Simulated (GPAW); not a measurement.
# How BeTe absorbs and reflects light

Aim: the dielectric function of BeTe, and the optical constants that follow from it. The cell comes from an older database entry, whose edges can differ from later determinations, mostly by under a per cent.

Main program and level: GPAW 26.7.0; DFT, RPBE, plane-wave PAW (GPAW data sets), scalar-relativistic, RPA, optical limit.

The database entry behind the starting cell differs from later determinations by our own check (an axis about 1.5 % short against later determinations), so it need not match the best structure at ambient conditions.

### 1. Set-up

It takes space group F-43m (No. 216, cubic). Conventional cell: a = 5.540 Å, b = 5.540 Å, c = 5.540 Å, α = 90.00°, β = 90.00°, γ = 90.00°. Nearest to Te lie 4 Be at 2.40 Å. Nearest to Be lie 4 Te at 2.40 Å. Farther neighbours and most contacts between anions are not listed.

Coordinates:

```cif
data_structure
_symmetry_space_group_name_H-M 'F-43m'
_symmetry_Int_Tables_number 216
_cell_length_a 5.5400
_cell_length_b 5.5400
_cell_length_c 5.5400
_cell_angle_alpha 90.000
_cell_angle_beta 90.000
_cell_angle_gamma 90.000
_cell_volume 170.03
loop_
_atom_site_label
_atom_site_type_symbol
_atom_site_symmetry_multiplicity
_atom_site_Wyckoff_symbol
_atom_site_fract_x
_atom_site_fract_y
_atom_site_fract_z
_atom_site_occupancy
Te1 Te 4 c 0.25000 0.25000 0.25000 1
Be1 Be 4 a 0.00000 0.00000 0.00000 1
```

### 2. Ground state

The self-consistent density comes first; it also tells whether there is a gap, which decides the occupations and the need for a Drude term.

This step: DFT, RPBE, plane-wave PAW (GPAW data sets), scalar-relativistic, ground state (GPAW 26.7.0).

The input, gs.py:

```python
from ase import Atoms
from ase.dft.bandgap import bandgap
from gpaw import GPAW, PW, FermiDirac

atoms = Atoms(['Te', 'Be'],
              cell=[[0.00000000, 2.77000000, 2.77000000],
                    [2.77000000, 0.00000000, 2.77000000],
                    [2.77000000, 2.77000000, 0.00000000]],
              scaled_positions=[[0.75000000, 0.75000000, 0.75000000],
                                [0.00000000, 0.00000000, 0.00000000]],
              pbc=[True, True, True])
atoms.calc = GPAW(mode=PW(400), xc='RPBE', kpts={'size': (7, 7, 7), 'gamma': True},
                  occupations=FermiDirac(0.05), maxiter=150, txt='gs.txt')
print('energy (eV)', atoms.get_potential_energy())
print('Fermi level (eV)', atoms.calc.get_fermi_level())
print('valence electrons', atoms.calc.get_number_of_electrons())
print('gap (eV)', bandgap(atoms.calc, output=None)[0])
print('direct gap (eV)', bandgap(atoms.calc, direct=True, output=None)[0])
atoms.calc.write('gs.gpw')
```

Run with:

```bash
OMP_NUM_THREADS=1 python gs.py
```

Numbers of over 12 decimals in the logs are rounded to 6 here.

Log:

```text
__  _  _
 | _ |_)|_||  |
 |__||  | ||/\| - 26.7.0

Versions:
  Python: 3.12.14
  ASE:    3.29.0
  Numpy:  2.5.5
  Scipy:  1.18.1
  Libxc:  7.0.0

Input parameters:
  mode=PW(ecut=400.0),
  kpts=MonkhorstPack(size=(7, 7, 7), gamma=True),
  maxiter=150,
  occupations=Occupations(name='fermi-dirac', width=0.05, fixmagmom=False),
  xc=XC(name='RPBE')

Diagonalizing LCAO Hamiltonian
Converting LCAO to pw mode

                    Te

       Be

Atoms  # Å, Bohr magnetons
|   | symbol |        x |        y |        z |    initial magnetic moments |
| 0 |     Te | 4.155000 | 4.155000 | 4.155000 | ( 0.0000,  0.0000,  0.0000) |
| 1 |     Be | 0.000000 | 0.000000 | 0.000000 | ( 0.0000,  0.0000,  0.0000) |

Unit cell  # Å
| periodic |        x |        y |        z |  lengths |    angles |
|      yes | 0.000000 | 2.770000 | 2.770000 | 3.917372 | 60.000000 |
|      yes | 2.770000 | 0.000000 | 2.770000 | 3.917372 | 60.000000 |
|      yes | 2.770000 | 2.770000 | 0.000000 | 3.917372 | 60.000000 |

Number of symmetries: 24
Symmetry operations  # r_c * U_cc + t_c -> r_c
|    | kind |            matrix            |
|  0 |  E   |  1, 0, 0,  0, 1, 0,  0, 0, 1 |
|  1 |  σ   |  1, 0, 0,  0, 0, 1,  0, 1, 0 |
|  2 |  σ   |  1, 0,-1,  0, 1,-1,  0, 0,-1 |
|  3 |  C3  |  1, 0,-1,  0, 0,-1,  0, 1,-1 |
|  4 |  C3  |  1,-1, 0,  0,-1, 1,  0,-1, 0 |
|  5 |  σ   |  1,-1, 0,  0,-1, 0,  0,-1, 1 |
|  6 |  σ   |  0, 1, 0,  1, 0, 0,  0, 0, 1 |
|  7 |  C3  |  0, 1, 0,  0, 0, 1,  1, 0, 0 |
|  8 |  C2  |  0, 1,-1,  1, 0,-1,  0, 0,-1 |
|  9 |  S4  |  0, 1,-1,  0, 0,-1,  1, 0,-1 |
| 10 |  C3  |  0, 0, 1,  1, 0, 0,  0, 1, 0 |
| 11 |  σ   |  0, 0, 1,  0, 1, 0,  1, 0, 0 |
| 12 |  S4  |  0, 0,-1,  1, 0,-1,  0, 1,-1 |
| 13 |  C3  |  0, 0,-1,  0, 1,-1,  1, 0,-1 |
| 14 |  S4  |  0,-1, 1,  1,-1, 0,  0,-1, 0 |
| 15 |  C2  |  0,-1, 1,  0,-1, 0,  1,-1, 0 |
| 16 |  C3  |  0,-1, 0,  1,-1, 0,  0,-1, 1 |
| 17 |  S4  |  0,-1, 0,  0,-1, 1,  1,-1, 0 |
| 18 |  S4  | -1, 1, 0, -1, 0, 1, -1, 0, 0 |
| 19 |  C3  | -1, 1, 0, -1, 0, 0, -1, 0, 1 |
| 20 |  C3  | -1, 0, 1, -1, 1, 0, -1, 0, 0 |
| 21 |  S4  | -1, 0, 1, -1, 0, 0, -1, 1, 0 |
| 22 |  σ   | -1, 0, 0, -1, 1, 0, -1, 0, 1 |
| 23 |  C2  | -1, 0, 0, -1, 0, 1, -1, 1, 0 |

BZ-sampling:
  Number of BZ points: 343
  Number of IBZ points: 20

  Monkhorst-Pack size: [7, 7, 7]
  Monkhorst-Pack shift: [0, 0, 0]

K-points  # in reciprocal-cell coordinates
|     |                                coordinates |     weight |
|   0 | (  0.00000000,   0.00000000,   0.00000000) | 0.00291545 |
|   1 | (  0.14285714,   0.14285714,   0.00000000) | 0.01749271 |
|   2 | (  0.14285714,   0.14285714,   0.14285714) | 0.02332362 |
|   3 | (  0.28571429,   0.14285714,   0.14285714) | 0.03498542 |
|   4 | (  0.28571429,   0.28571429,   0.00000000) | 0.01749271 |
|   5 | (  0.28571429,   0.28571429,   0.14285714) | 0.06997085 |
|   6 | (  0.28571429,   0.28571429,   0.28571429) | 0.02332362 |
|   7 | (  0.42857143,  -0.28571429,  -0.28571429) | 0.03498542 |
|   8 | (  0.42857143,   0.28571429,  -0.42857143) | 0.13994169 |
|   9 | (  0.42857143,   0.28571429,  -0.28571429) | 0.06997085 |
| ... |                                            |            |
|  19 | (  0.42857143,   0.42857143,   0.42857143) | 0.02332362 |

Plane wave coefficients: 785
Cutoff: 400.0 eV

Spin-components: 1 (collinear spins)
Bands:           8
Projectors:      8
Spin-degeneracy: 2
Datatype:        complex128

Parallelization:
  kpt:    1
  domain: 1
  band:   1

Density:
  Valence electrons: 8.0
  Components: 1
  Grid points: [20 20 20]
  Charge: 0.0  # |e|

Potential:
  Grid points: [20 20 20]

species:
  Te:
    name:    Tellurium
    id:
    Z:       52.0
    valence: 6
    core:    46
    charge:  0.0  # [|e|]
    compensation charges:
      type: gauss
      rc: 0.36  # [Å]
      lmax: 2
    cutoffs:
      filter: 2.09  # [Å]
      core: 3.17  # [Å]
    projectors
    | kind |    occ | energy [eV] | rcut [Å] |
    |   5s |  2.000 |     -15.026 |    1.180 |
    |   5p |  4.000 |      -5.917 |    1.196 |
    |    s |        |      12.185 |    1.180 |
    |    p |        |      21.294 |    1.196 |
    |    d |        |       0.000 |    1.238 |

    Using partial waves for Te as LCAO basis

  Be:
    name:    Beryllium
    id:
    Z:       4.0
    valence: 2
    core:    2
    charge:  0.0  # [|e|]
    compensation charges:
      type: gauss
      rc: 0.25  # [Å]
      lmax: 2
    cutoffs:
      filter: 1.42  # [Å]
      core: 1.77  # [Å]
    projectors
    | kind |    occ | energy [eV] | rcut [Å] |
    |   2s |  2.000 |      -5.629 |    0.794 |
    |   2p |  0.000 |      -2.014 |    0.794 |
    |    s |        |      21.582 |    0.794 |

    Using partial waves for Be as LCAO basis

Reference energy: -185199.285275  # eV

eigensolver:
  PPCG
  Converge bands: occupied
  niter=2

density mixing:
  MSR1-Mixer
  Pratt-step length: 0.05
  Maximum mixing coefficient: 0.75
  Old densities: 10
  SVD Regularization: 0.005
  Good broyden scale: 1.0
  Trust region scale: 1.0
  Backstep threshold: 4.0
  History deletion threshold: 6.0
  Fourier metric: weight=20.0, sigma=0.015

occupation numbers:
  Fermi-Dirac:
    width: 0.0500  # eV

poisson solver:
  ecut: 3200.0  # eV

xc functional:
  name: RPBE with 2 nearest neighbor stencil

convergence criteria:
- Maximum [total energy] change in last 3 cyles: 0.0005 eV / valence electron
- Maximum integral of absolute [dens]ity change: 0.0001 electrons / valence electron
- Maximum integral of absolute [eigenst]ate change: 4e-08 eV^2 / valence electron
maximum number of iterations: 150

SCF iterations
|iter     |      energy | eigst |  dens |
|iter:   1||   -7.063412 | -0.23 |       |
|iter:   2||   -7.045257 | -2.26 | -0.91 |
|iter:   3||   -6.935351 | -2.04 | -0.95 |
|iter:   4||   -6.938893 | -3.00 | -1.52 |
|iter:   5||   -6.939961 | -4.02 | -2.01 |
|iter:   6||   -6.940015c| -5.14 | -2.66 |
|iter:   7||   -6.940016c| -6.47 | -3.63 |
|iter:   8||   -6.940017c| -7.35 | -4.05c|
|iter:   9||   -6.940017c| -8.12c| -4.97c|

Converged in 9 steps
SCF loop duration: 1.988 s (0.221 s/step)
Energy contributions relative to reference atoms: (reference = -185199.285275)

Energy contributions:
  Kinetic:          19.170552
  Coulomb:         -17.075258
  Zero:              0.116529
  External:          0.000000
  Xc:               -9.151840
  Entropy:          -0.000000
  Spinorbit:         0.000000
  ----------------------------
  Free energy:      -6.940017
  Extrapolated:     -6.940017

dipole moment: (-0.404984, -0.404984, -0.404984)  # |e|*Ang

Fermi level: 6.609
Eigenvalues  # (at kpt = [0.000, 0.000, 0.000])
| band index |      eig [eV] | occ [0-2] |
|          0 |        -6.943 |     2.000 |
|          1 |         5.657 |     2.000 |
|          2 |         5.657 |     2.000 |
|          3 |         5.657 |     2.000 |
|          4 |         9.263 |     0.000 |
|          5 |         9.263 |     0.000 |
|          6 |         9.263 |     0.000 |
|          7 |         9.952 |     0.000 |

Gap: 1.995 eV
Transition (v -> c):
  (s=0, k=0, n=3, [0.00, 0.00, 0.00]) -> (s=0, k=16, n=4, [0.43, 0.43, 0.00])
Direct/indirect transitions are different
Direct gap: 3.606 eV
Transition at: (s=0, k=0, n=3, [0.00, 0.00, 0.00])

--- standard output ---
energy (eV) -6.940017
Fermi level (eV) 6.608706
valence electrons 8.0
gap (eV) 1.995172
direct gap (eV) 3.606394
```

Wall time 3 s (1 thread of Arm Neoverse V2, shared host); peak memory 0.12 GiB.

This step gave:

```
energy                 : -6.940 eV
Fermi energy           : 6.609 eV
gap on the k-mesh      : 1.995 eV
direct gap on the mesh : 3.606 eV
electrons              : 8
```

There is a gap, 2.00 eV on this mesh (points off the mesh can give less), so no carriers' term is needed.

### 3. Bands for the response

At the fixed density, many empty bands are solved on the mesh of the response, since the spectrum sums over them.

This step: DFT, RPBE, plane-wave PAW (GPAW data sets), scalar-relativistic, bands at fixed density (GPAW 26.7.0).

The input, nscf.py:

```python
from ase.dft.bandgap import bandgap
from gpaw import GPAW, FermiDirac

calc = GPAW('gs.gpw').fixed_density(kpts={'size': (16, 16, 16), 'gamma': True}, nbands=22, convergence={'bands': 16},
                                    occupations=FermiDirac(0.001), txt='nscf.txt')
print('gap (eV)', bandgap(calc, output=None)[0])
print('direct gap (eV)', bandgap(calc, direct=True, output=None)[0])
calc.write('full.gpw', mode='all')
```

Run with:

```bash
OMP_NUM_THREADS=1 python nscf.py
```

Log:

```text
Diagonalizing LCAO Hamiltonian
Converting LCAO to pw mode
convergence criteria:
- Maximum integral of absolute [eigenst]ate change: 4e-08 eV^2 / valence electron
maximum number of iterations: 150

SCF iterations
|iter     |      energy | eigst |  dens |
|iter:   1||             | +2.75 |       |
|iter:   2||             | +1.37 |       |
|iter:   3||             | -0.66 |       |
|iter:   4||             | -2.29 |       |
|iter:   5||             | -3.86 |       |
|iter:   6||             | -5.06 |       |
|iter:   7||             | -6.42 |       |
|iter:   8||             | -7.31 |       |
|iter:   9||             | -8.13c|       |
SCF steps: 9
  __  _  _
 | _ |_)|_||  |
 |__||  | ||/\| - 26.7.0

Versions:
  Python: 3.12.14
  ASE:    3.29.0
  Numpy:  2.5.5
  Scipy:  1.18.1
  Libxc:  7.0.0

Input parameters:
  mode=PW(ecut=400.0),
  convergence={'bands': 16},
  gpts=array([20, 20, 20]),
  kpts=MonkhorstPack(size=(16, 16, 16), gamma=True),
  maxiter=150,
  nbands=22,
  occupations=Occupations(name='fermi-dirac', width=0.001, fixmagmom=False),
  parallel={},
  xc=XC(name='RPBE')

--- standard output ---
gap (eV) 1.939781
direct gap (eV) 3.606394
```

Run time: 30 s. Hardware: 1 thread; peak memory 0.19 GiB.

Numbers from this step:

- gap on the k-mesh: 1.940 eV

(Continued in part 2 of 2.)

[Machine, clock and banner lines and Python warnings are left out of the logs.]

[Logs are printed without paths, hosts, clocks, repeated set-up lines and the standing remarks that a program may print on its own settings, such as how far it seeks lower states.]

[Hosts, paths, dates, database ids (printed as entryN), source tags and the programs' standing remarks are cut or masked in the printed files.]
